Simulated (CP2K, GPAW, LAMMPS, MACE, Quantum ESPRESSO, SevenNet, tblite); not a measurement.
# Amorphous Ge (66 atoms) in GPAW

How do the settings of GPAW change the result for amorphous Ge (66 atoms)? A plane-wave run serves as the yardstick.

Main program and level: GPAW 26.7.0; the method is named at each step.

## Step 1: Set-up

The cell holds 66 atoms: 66 Ge. Its edges and angles: a = 11.531 Å, b = 11.531 Å, c = 11.531 Å, α = 90.0°, β = 90.0°, γ = 90.0°. 66 atoms (66 Ge) placed at random at 5.19 g/cm³, melted at 3500 K for 10 ps at fixed volume with the Tersoff potential (Tersoff, Phys. Rev. B 39, 5566 (1989)). Quenched from 3500 K to 300 K at 5 K/ps and fixed volume, held 5 ps, then minimised at fixed cell.

The yardstick, on the same geometry:

| Property | Result |
| --- | --- |
| method | Kohn-Sham DFT, PBE, SSSP efficiency 1.3.0 pseudopotentials, plane waves (Quantum ESPRESSO 7.5); sssp-pbe-1.3.0-efficiency, cutoffs 45/360 Ry, Γ point |
| r.m.s. force component | 0.2244 eV/Å |
| longest force | 0.7198 eV/Å |
| pressure | 2.938 GPa |
| time | 15 min on 1 thread of Arm Neoverse V1, shared host |
| CPU time | 15 min |

## Step 2: PBE, LCAO dzp, h 0.2 Å

Method: Kohn-Sham DFT, PBE, PAW, atomic orbitals (dzp).

The input, run.py:

```python
import numpy as np
from ase.io import read
from gpaw import GPAW, FermiDirac

atoms = read("structure.xyz")
atoms.calc = GPAW(
    mode="lcao",
    basis="dzp",
    h=0.2,
    xc="PBE",
    kpts={"size": (1, 1, 1), "gamma": True},
    occupations=FermiDirac(0.05),
    maxiter=200,
    symmetry={"point_group": False},
    txt="gpaw.txt",
)
energy = atoms.get_potential_energy(force_consistent=True)
forces = atoms.get_forces()
print(f"energy {energy:.6f} eV")
print("forces (eV/A)")
for i, (a, f) in enumerate(zip(atoms, forces)):
    print(f"{i:4d} {a.symbol:2s} {f[0]:10.5f} {f[1]:10.5f} {f[2]:10.5f}")
print(f"Fermi level {atoms.calc.get_fermi_level():.4f} eV")
for k in range(len(atoms.calc.get_ibz_k_points())):
    for s in range(atoms.calc.get_number_of_spins()):
        e = atoms.calc.get_eigenvalues(kpt=k, spin=s)
        n = np.searchsorted(e, atoms.calc.get_fermi_level())
        print(f"k {k} spin {s} levels about the Fermi level:", np.round(e[max(n - 6, 0):n], 4).tolist(), "|", np.round(e[n:n + 6], 4).tolist())
```

The input, structure.xyz:

```xyz
66
Lattice="11.53150 0.00000 0.00000 0.00000 11.53150 0.00000 0.00000 0.00000 11.53150" Properties=species:S:1:pos:R:3 pbc="T T T"
Ge 0.69558 5.01574 7.07976
Ge 11.18521 7.18966 7.45638
Ge 0.03909 0.47960 10.35563
Ge 2.56841 4.52081 4.31670
Ge 2.16700 10.46645 11.08558
Ge 6.99362 2.19191 10.51950
Ge 8.19613 5.61849 9.86508
Ge 3.54859 2.10796 4.22676
Ge 4.25708 11.39185 0.60690
Ge 0.44281 11.46992 2.54316
Ge 6.38949 9.77133 9.57311
Ge 5.93100 5.22308 1.86707
Ge 6.56534 4.02034 8.90970
Ge 5.39628 0.38561 10.03656
Ge 8.83959 7.24466 8.13697
Ge 6.55946 2.85762 1.32808
Ge 10.63458 7.04990 3.77161
Ge 3.73252 1.09987 8.30983
Ge 10.71380 3.39015 5.76713
Ge 6.78802 3.07637 6.62819
Ge 0.63089 3.55747 9.02870
Ge 3.39706 8.25379 7.03375
Ge 8.59224 2.16504 2.59366
Ge 6.91971 8.85412 0.30558
Ge 5.76021 5.28754 5.99453
Ge 4.06854 6.64145 10.48432
Ge 0.60909 1.75556 0.90799
Ge 3.34944 8.45674 2.90986
Ge 9.34478 11.24955 2.86950
Ge 4.36052 1.93879 1.87318
Ge 9.01279 2.09550 7.39838
Ge 8.40566 3.47859 4.67810
Ge 10.42678 9.86405 10.34664
Ge 1.40800 9.40198 1.63759
Ge 10.27514 10.75128 5.22342
Ge 5.02808 1.42921 6.15494
Ge 10.53426 3.42785 1.66653
Ge 3.02160 3.13703 9.61335
Ge 11.03311 7.88870 1.56044
Ge 5.35857 9.68185 2.01421
Ge 0.00923 4.66392 3.72963
Ge 1.86683 0.30927 4.50040
Ge 10.26684 4.36421 10.78149
Ge 2.36903 9.35989 5.05414
Ge 9.25357 9.48270 0.94870
Ge 7.15749 7.28802 6.43954
Ge 0.01822 8.61657 5.44102
Ge 0.25646 6.28317 11.40673
Ge 0.16928 1.09411 6.00641
Ge 3.60728 5.97608 2.60335
Ge 3.24773 5.69137 6.56154
Ge 5.69218 9.04427 7.23498
Ge 9.48016 2.08455 9.86370
Ge 0.40533 7.99583 9.64068
Ge 8.66396 9.66017 8.71851
Ge 8.59131 11.24460 6.85513
[... 6 atom lines left out ...]
Ge 2.51168 5.49234 0.49908
Ge 7.23094 9.95607 3.66091
Ge 1.12963 1.11683 8.23326
Ge 6.44184 6.55796 11.41238
```

Started as:

```bash
> OMP_NUM_THREADS=1 python run.py > output.txt
```

The program printed:

```text
energy -273.764846 eV
forces (eV/A)
   0 Ge    0.05140   -0.06383    0.17351
   1 Ge   -0.22028    0.06585    0.07609
   2 Ge    0.20041   -0.22430    0.08911
   3 Ge    0.04542   -0.03599    0.01174
   4 Ge   -0.11314    0.24431   -0.32433
   5 Ge    0.39042    0.06723   -0.11411
   6 Ge    0.35854   -0.15923    0.02582
   7 Ge    0.06597   -0.01664   -0.08652
   8 Ge   -0.28460    0.08420    0.14052
   9 Ge   -0.03191   -0.44957   -0.02593
  10 Ge    0.21388   -0.41930   -0.28421
  11 Ge   -0.06828   -0.01185   -0.51566
  12 Ge    0.19965   -0.02346    0.02424
  13 Ge   -0.04551    0.06240   -0.13229
  14 Ge    0.20618    0.02847    0.03537
  15 Ge   -0.12188   -0.03905   -0.07324
  16 Ge   -0.34906   -0.10928    0.33317
  17 Ge   -0.40283    0.01569   -0.20846
  18 Ge   -0.06166    0.03354    0.17409
  19 Ge   -0.14141   -0.11713   -0.17306
  20 Ge    0.19095   -0.08429   -0.02596
  21 Ge   -0.06001    0.12330    0.20647
  22 Ge    0.08667   -0.42913    0.20373
  23 Ge   -0.07980    0.07031   -0.18912
[...]
58 Ge    0.01639   -0.00107   -0.07430
  59 Ge    0.05139    0.37839   -0.68873
  60 Ge    0.06067    0.23571   -0.17316
  61 Ge   -0.16742    0.18721   -0.01189
  62 Ge   -0.47082   -0.07569    0.05164
  63 Ge   -0.18897    0.44005   -0.13088
  64 Ge    0.33065    0.41239    0.28611
  65 Ge   -0.04056   -0.40423    0.05268
Fermi level 5.5020 eV
k 0 spin 0 levels about the Fermi level: [4.7747, 4.9186, 4.9998, 5.1327, 5.2488, 5.4293] | [5.6017, 5.6596, 5.6667, 6.0473, 6.1201, 6.257]
```

gpaw.txt:

```text
Input parameters:
  mode=LCAO(),
  basis={'default': 'dzp'},
  h=0.2,
  kpts=MonkhorstPack(size=(1, 1, 1), gamma=True),
  maxiter=200,
  occupations=Occupations(name='fermi-dirac', width=0.05, fixmagmom=False),
  symmetry=Symmetry(point_group=False),
  xc=XC(name='PBE')
Unit cell  # Å
| periodic |         x |         y |         z |   lengths |    angles |
|----------|-----------|-----------|-----------|-----------|-----------|
|      yes | 11.531500 |  0.000000 |  0.000000 | 11.531500 | 90.000000 |
|      yes |  0.000000 | 11.531500 |  0.000000 | 11.531500 | 90.000000 |
|      yes |  0.000000 |  0.000000 | 11.531500 | 11.531500 | 90.000000 |
Number of symmetries: 1
Symmetry operations  # r_c * U_cc + t_c -> r_c
|   | kind |            matrix            |
|---|------|------------------------------|
| 0 |  E   |  1, 0, 0,  0, 1, 0,  0, 0, 1 |
BZ-sampling:
  Number of BZ points: 1
  Number of IBZ points: 1
  Monkhorst-Pack size: [1, 1, 1]
  Monkhorst-Pack shift: [0, 0, 0]
[... lines left out ...]
  Fermi-Dirac:
[... lines left out ...]
xc functional:
  name: PBE with 2 nearest neighbor stencil
interpolation: tri-quintic # 5. degree polynomial
convergence criteria:
- Maximum [total energy] change in last 3 cyles: 0.0005 eV / valence electron
- Maximum integral of absolute [dens]ity change: 0.0001 electrons / valence electron
- Maximum integral of absolute [eigenst]ate change: 4e-08 eV^2 / valence electron
maximum number of iterations: 200
SCF iterations
|iter     |      energy | eigst |  dens |
|---------|-------------|-------|-------|
|iter:   1| -274.191533 |      c|       |
|iter:   2| -274.021044 |      c| -1.06 |
|iter:   3| -279.257172 |      c| -1.08 |
|iter:   4| -279.865153 |      c| -1.24 |
|iter:   5| -274.073475 |      c| -1.19 |
|iter:   6| -273.793655 |      c| -1.83 |
|iter:   7| -273.737010 |      c| -2.09 |
|iter:   8| -273.714245c|      c| -2.33 |
|iter:   9| -273.712659c|      c| -2.53 |
|iter:  10| -273.705340c|      c| -2.65 |
|iter:  11| -273.703880c|      c| -2.98 |
|iter:  12| -273.703728c|      c| -3.34 |
|iter:  13| -273.703836c|      c| -3.56 |
|iter:  14| -273.703641c|      c| -3.86 |
|iter:  15| -273.703750c|      c| -4.20c|
Converged in 15 steps
Energy contributions relative to reference atoms: (reference = -3768444.098265)
Energy contributions:
  Kinetic:        1027.433823
  Coulomb:        -922.119239
  Zero:              0.449104
  External:          0.000000
  Xc:             -379.406342
  Entropy:          -0.122192
  Spinorbit:         0.000000
  ----------------------------
  Free energy:    -273.764846
  Extrapolated:   -273.703750
dipole moment: (-175.983568, 67.285614, 24.435303)  # |e|*Ang
Fermi level: 5.502
Eigenvalues  # (at kpt = [0.000, 0.000, 0.000])
| band index |      eig [eV] | occ [0-2] |
|------------|---------------|-----------|
|          0 |        -7.049 |     2.000 |
|        ... |               |           |
|        124 |         4.645 |     2.000 |
|        125 |         4.739 |     2.000 |
[...]
|        139 |         6.411 |     0.000 |
|        ... |               |           |
|        162 |         8.010 |     0.000 |
Gap: 0.172 eV
Transition (v -> c):
  (s=0, k=0, n=131, [0.00, 0.00, 0.00]) -> (s=0, k=0, n=132, [0.00, 0.00, 0.00])
No difference between direct/indirect transitions
```

Hardware: 1 thread of Arm Neoverse V1, shared host.

Banners, paths, timers and routine set-up lines are dropped from the logs unmarked, and long logs keep their key lines alone; longer cuts are marked.

Against the reference:

```
r.m.s. force component                  : 0.2472 eV/Å
r.m.s. difference of force components   : 42.84 meV/Å
longest difference of force vectors     : 150 meV/Å
force difference over r.m.s. force      : 19.09 %
slope of forces against the reference's : 1.089
correlation of force components         : 0.9881
```

A closer look about Ge11, picked at random: 10 atoms, nearest first, numbered in the order of the input, with positions taken from that point.

```csv
atom,x,y,z,distance (Å),bonds,Fx,Fy,Fz (eV/Å)
Ge11,0.00,0.00,0.00,0.00,4,0.21,-0.42,-0.28
Ge14,-0.99,2.15,0.46,2.41,4,-0.05,0.06,-0.13
Ge55,2.27,-0.11,-0.85,2.43,4,-0.10,0.15,0.08
Ge24,0.53,-0.92,2.26,2.50,4,-0.08,0.07,-0.19
Ge52,-0.70,-0.73,-2.34,2.55,4,-0.45,0.08,0.58
Ge66,0.05,-3.21,1.84,3.70,4,-0.04,-0.40,0.05
Ge9,-2.13,1.62,2.57,3.71,4,-0.28,0.08,0.14
Ge56,2.20,1.47,-2.72,3.80,4,-0.65,-0.10,0.30
Ge15,2.45,-2.53,-1.44,3.80,4,0.21,0.03,0.04
Ge57,-3.61,-1.19,-0.09,3.81,4,0.56,0.14,-0.02
```

Atoms are counted from 1 here, from 0 in the log.

Forces lie 19 % from the reference's.

## Step 3: PBE, LCAO szp(dzp), h 0.2 Å

Method: Kohn-Sham DFT, PBE, PAW, atomic orbitals (szp(dzp)).

Edit run.py of step 2 so:

```diff
@@ -7,3 +7,3 @@
     mode="lcao",
-    basis="dzp",
+    basis="szp(dzp)",
     h=0.2,
```

structure.xyz is that of step 2.

The program printed:

```text
energy -263.790915 eV
forces (eV/A)
   0 Ge    0.16380   -0.11013    0.12028
   1 Ge   -0.19095    0.12352    0.01029
   2 Ge    0.23882   -0.18251    0.13949
   3 Ge   -0.03793   -0.12051    0.04863
   4 Ge   -0.15392    0.39774   -0.44657
   5 Ge    0.47268    0.05561   -0.13919
   6 Ge    0.48091   -0.19748    0.10896
   7 Ge    0.08501    0.13935   -0.07500
   8 Ge   -0.41925    0.05607    0.14152
   9 Ge   -0.14307   -0.48613   -0.00302
  10 Ge    0.08261   -0.60575   -0.29911
  11 Ge   -0.21336   -0.07049   -0.57405
  12 Ge    0.15191    0.00591    0.05000
  13 Ge   -0.06336    0.12654   -0.19823
  14 Ge    0.23036    0.01053    0.08437
  15 Ge   -0.08781    0.01972   -0.10456
  16 Ge   -0.35879   -0.26873    0.48308
  17 Ge   -0.47122   -0.11746   -0.27741
  18 Ge   -0.06650    0.07622    0.22098
  19 Ge   -0.11728   -0.15721   -0.17121
  20 Ge    0.14014   -0.07577    0.11266
  21 Ge   -0.19738    0.00733    0.23632
  22 Ge    0.10201   -0.61998    0.21402
  23 Ge    0.00147    0.19281   -0.20415
[...]
58 Ge    0.05726   -0.06031   -0.12077
  59 Ge    0.09508    0.47032   -0.84189
  60 Ge    0.09046    0.26921   -0.15231
  61 Ge   -0.25587    0.21362   -0.08801
  62 Ge   -0.53158   -0.06989    0.03780
  63 Ge   -0.15432    0.47776   -0.15557
  64 Ge    0.32804    0.27894    0.23700
  65 Ge   -0.03899   -0.51491   -0.04359
Fermi level 5.3324 eV
k 0 spin 0 levels about the Fermi level: [4.5777, 4.7167, 4.8133, 4.9507, 5.0591, 5.259] | [5.4291, 5.4893, 5.5184, 5.8856, 5.9882, 6.1378]
```

gpaw.txt:

```text
Input parameters:
  mode=LCAO(),
  basis={'default': 'szp(dzp)'},
  h=0.2,
  kpts=MonkhorstPack(size=(1, 1, 1), gamma=True),
  maxiter=200,
  occupations=Occupations(name='fermi-dirac', width=0.05, fixmagmom=False),
  symmetry=Symmetry(point_group=False),
  xc=XC(name='PBE')
Unit cell  # Å
| periodic |         x |         y |         z |   lengths |    angles |
[... lines left out ...]
  Fermi-Dirac:
[... lines left out ...]
convergence criteria:
- Maximum [total energy] change in last 3 cyles: 0.0005 eV / valence electron
[... lines left out ...]
Converged in 15 steps
[... lines left out ...]
  Free energy:    -263.790915
  Extrapolated:   -263.731990
dipole moment: (-175.604096, 67.131645, 24.650157)  # |e|*Ang
Fermi level: 5.332
Eigenvalues  # (at kpt = [0.000, 0.000, 0.000])
| band index |      eig [eV] | occ [0-2] |
|------------|---------------|-----------|
|          0 |        -7.282 |     2.000 |
|        ... |               |           |
|        124 |         4.450 |     2.000 |
|        125 |         4.541 |     2.000 |
[...]
|        139 |         6.279 |     0.000 |
|        ... |               |           |
|        162 |         8.010 |     0.000 |
Gap: 0.170 eV
Transition (v -> c):
  (s=0, k=0, n=131, [0.00, 0.00, 0.00]) -> (s=0, k=0, n=132, [0.00, 0.00, 0.00])
No difference between direct/indirect transitions
```

Compared with the plane-wave run:

```yaml
r_m_s_force_component: 0.2965 eV/Å
r_m_s_difference_of_force_components: 114.1 meV/Å
longest_difference_of_force_vectors: 364.9 meV/Å
force_difference_over_r_m_s_force: 50.85 %
slope_of_forces_against_the_reference_s: 1.244
correlation_of_force_components: 0.9413
```

This is a coarse setting, run to see what it loses.

Against the first run (19 %), the force difference from the reference is 51 %, with 594 basis functions against 858: the smaller basis costs accuracy.

## Step 4: PBE, LCAO dzp, h 0.2 Å, other mixer settings

Method: Kohn-Sham DFT, PBE, PAW, atomic orbitals (dzp).

Edit run.py of step 3 so:

```diff
@@ -2,3 +2,3 @@
 from ase.io import read
-from gpaw import GPAW, FermiDirac
+from gpaw import GPAW, FermiDirac, Mixer
 
@@ -7,3 +7,3 @@
     mode="lcao",
-    basis="szp(dzp)",
+    basis="dzp",
     h=0.2,
@@ -12,2 +12,3 @@
     occupations=FermiDirac(0.05),
+    mixer=Mixer(0.03, 7, 100),
     maxiter=200,
```

structure.xyz is that of step 3.

The program printed:

```text
energy -273.764842 eV
forces (eV/A)
   0 Ge    0.05075   -0.06209    0.17231
   1 Ge   -0.22038    0.06468    0.07486
   2 Ge    0.19890   -0.22567    0.09211
   3 Ge    0.04318   -0.03646    0.01290
   4 Ge   -0.11092    0.24193   -0.32333
   5 Ge    0.38897    0.06397   -0.11262
[...]
63 Ge   -0.19112    0.43962   -0.13107
  64 Ge    0.33204    0.41010    0.28490
  65 Ge   -0.03987   -0.40493    0.05132
Fermi level 5.5018 eV
k 0 spin 0 levels about the Fermi level: [4.7747, 4.9185, 4.9996, 5.1324, 5.2487, 5.4293] | [5.6015, 5.6594, 5.6666, 6.0472, 6.12, 6.2569]
```

gpaw.txt:

```text
Input parameters:
  mode=LCAO(),
  basis={'default': 'dzp'},
  h=0.2,
  kpts=MonkhorstPack(size=(1, 1, 1), gamma=True),
  maxiter=200,
[... lines left out ...]
  occupations=Occupations(name='fermi-dirac', width=0.05, fixmagmom=False),
[... lines left out ...]
  Fermi-Dirac:
[... lines left out ...]
convergence criteria:
- Maximum [total energy] change in last 3 cyles: 0.0005 eV / valence electron
[... lines left out ...]
Converged in 19 steps
[... lines left out ...]
  Free energy:    -273.764842
[... lines left out ...]
Fermi level: 5.502
[... lines left out ...]
|        ... |               |           |
|        162 |         8.010 |     0.000 |
Gap: 0.172 eV
Transition (v -> c):
  (s=0, k=0, n=131, [0.00, 0.00, 0.00]) -> (s=0, k=0, n=132, [0.00, 0.00, 0.00])
No difference between direct/indirect transitions
```

Numbers from this run, and their distance from the reference:

| Quantity | Value |
| --- | --- |
| r.m.s. force component | 0.2471 eV/Å |
| r.m.s. difference of force components | 42.92 meV/Å |
| longest difference of force vectors | 150.2 meV/Å |
| force difference over r.m.s. force | 19.13 % |
| slope of forces against the reference's | 1.088 |
| correlation of force components | 0.988 |
| energy less the same-level run's | 0.0001 meV/atom |
| r.m.s. force difference from the same-level run | 1.69 meV/Å |

Against the first run (19 %), the force difference from the reference is 19 %: another solver or mixer reaches the same state.

## Step 5: PBE, LCAO sz(dzp), h 0.2 Å

Method: Kohn-Sham DFT, PBE, PAW, atomic orbitals (sz(dzp)).

Edit run.py of step 4 so:

```diff
@@ -2,3 +2,3 @@
 from ase.io import read
-from gpaw import GPAW, FermiDirac, Mixer
+from gpaw import GPAW, FermiDirac
 
@@ -7,3 +7,3 @@
     mode="lcao",
-    basis="dzp",
+    basis="sz(dzp)",
     h=0.2,
@@ -12,3 +12,2 @@
     occupations=FermiDirac(0.05),
-    mixer=Mixer(0.03, 7, 100),
     maxiter=200,
```

structure.xyz is that of step 4.

The program printed:

```text
energy -256.606291 eV
forces (eV/A)
   0 Ge    0.13853   -0.11241    0.19813
   1 Ge   -0.19111    0.15978    0.02057
   2 Ge    0.25871   -0.27061    0.15694
   3 Ge   -0.03627   -0.17142   -0.00111
   4 Ge   -0.05053    0.44688   -0.45014
   5 Ge    0.45511    0.04410   -0.12672
   6 Ge    0.52291   -0.18351    0.11344
   7 Ge    0.09165    0.13363   -0.08350
   8 Ge   -0.45789    0.05981    0.14863
   9 Ge   -0.12626   -0.46610   -0.05839
  10 Ge    0.06929   -0.60276   -0.30791
  11 Ge   -0.16866   -0.06519   -0.55076
  12 Ge    0.08069    0.02233    0.09509
  13 Ge   -0.04136    0.08214   -0.21108
  14 Ge    0.20701    0.00856    0.06294
  15 Ge   -0.10646    0.01437   -0.12596
  16 Ge   -0.39763   -0.29294    0.47699
  17 Ge   -0.45740   -0.10128   -0.25978
  18 Ge   -0.07105    0.03920    0.21429
  19 Ge   -0.13928   -0.14636   -0.15160
  20 Ge    0.21694   -0.01926    0.07800
  21 Ge   -0.17967    0.01755    0.25885
  22 Ge    0.11316   -0.70693    0.19172
  23 Ge    0.03309    0.19139   -0.23405
[...]
58 Ge    0.02482   -0.12136   -0.28700
  59 Ge    0.11234    0.43113   -0.83293
  60 Ge    0.07964    0.29161   -0.17924
  61 Ge   -0.26941    0.24353   -0.09629
  62 Ge   -0.60587   -0.05749    0.05005
  63 Ge   -0.22367    0.48171   -0.15206
  64 Ge    0.24254    0.19602    0.12304
  65 Ge   -0.05911   -0.54169    0.00404
Fermi level 5.4141 eV
k 0 spin 0 levels about the Fermi level: [4.6064, 4.7444, 4.8614, 4.9981, 5.1078, 5.343] | [5.5065, 5.5687, 5.6168, 5.9797, 6.1053, 6.2808]
```

gpaw.txt:

```text
Input parameters:
  mode=LCAO(),
  basis={'default': 'sz(dzp)'},
  h=0.2,
  kpts=MonkhorstPack(size=(1, 1, 1), gamma=True),
  maxiter=200,
  occupations=Occupations(name='fermi-dirac', width=0.05, fixmagmom=False),
  symmetry=Symmetry(point_group=False),
  xc=XC(name='PBE')
Unit cell  # Å
| periodic |         x |         y |         z |   lengths |    angles |
[... lines left out ...]
  Fermi-Dirac:
[... lines left out ...]
convergence criteria:
- Maximum [total energy] change in last 3 cyles: 0.0005 eV / valence electron
[... lines left out ...]
Converged in 14 steps
[... lines left out ...]
  Free energy:    -256.606291
  Extrapolated:   -256.547611
dipole moment: (-175.617491, 67.240010, 24.707505)  # |e|*Ang
Fermi level: 5.414
Eigenvalues  # (at kpt = [0.000, 0.000, 0.000])
| band index |      eig [eV] | occ [0-2] |
|------------|---------------|-----------|
|          0 |        -7.345 |     2.000 |
|        ... |               |           |
|        124 |         4.476 |     2.000 |
|        125 |         4.564 |     2.000 |
[...]
|        139 |         6.415 |     0.000 |
|        ... |               |           |
|        162 |         8.303 |     0.000 |
Gap: 0.164 eV
Transition (v -> c):
  (s=0, k=0, n=131, [0.00, 0.00, 0.00]) -> (s=0, k=0, n=132, [0.00, 0.00, 0.00])
No difference between direct/indirect transitions
```

Against the reference:

```yaml
r_m_s_force_component: 0.3115 eV/Å
r_m_s_difference_of_force_components: 132.8 meV/Å
longest_difference_of_force_vectors: 417.9 meV/Å
force_difference_over_r_m_s_force: 59.18 %
slope_of_forces_against_the_reference_s: 1.288
correlation_of_force_components: 0.9282
```

This is a coarse setting, run to see what it loses.

Against the first run (19 %), the force difference from the reference is 59 %, with 264 basis functions against 858: the smaller basis costs accuracy.

[end of part 1 of 2]

[Also dropped from logs without a mark: logging warnings of Python, and SIESTA's first energy breakdown and zero terms.]

[Logs are printed without paths, hosts, clocks, repeated set-up lines and the standing remarks that a program may print on its own settings, such as how far it seeks lower states.]

[Hosts, paths, dates, database ids (printed as entryN), source tags and the programs' standing remarks are cut or masked in the printed files.]
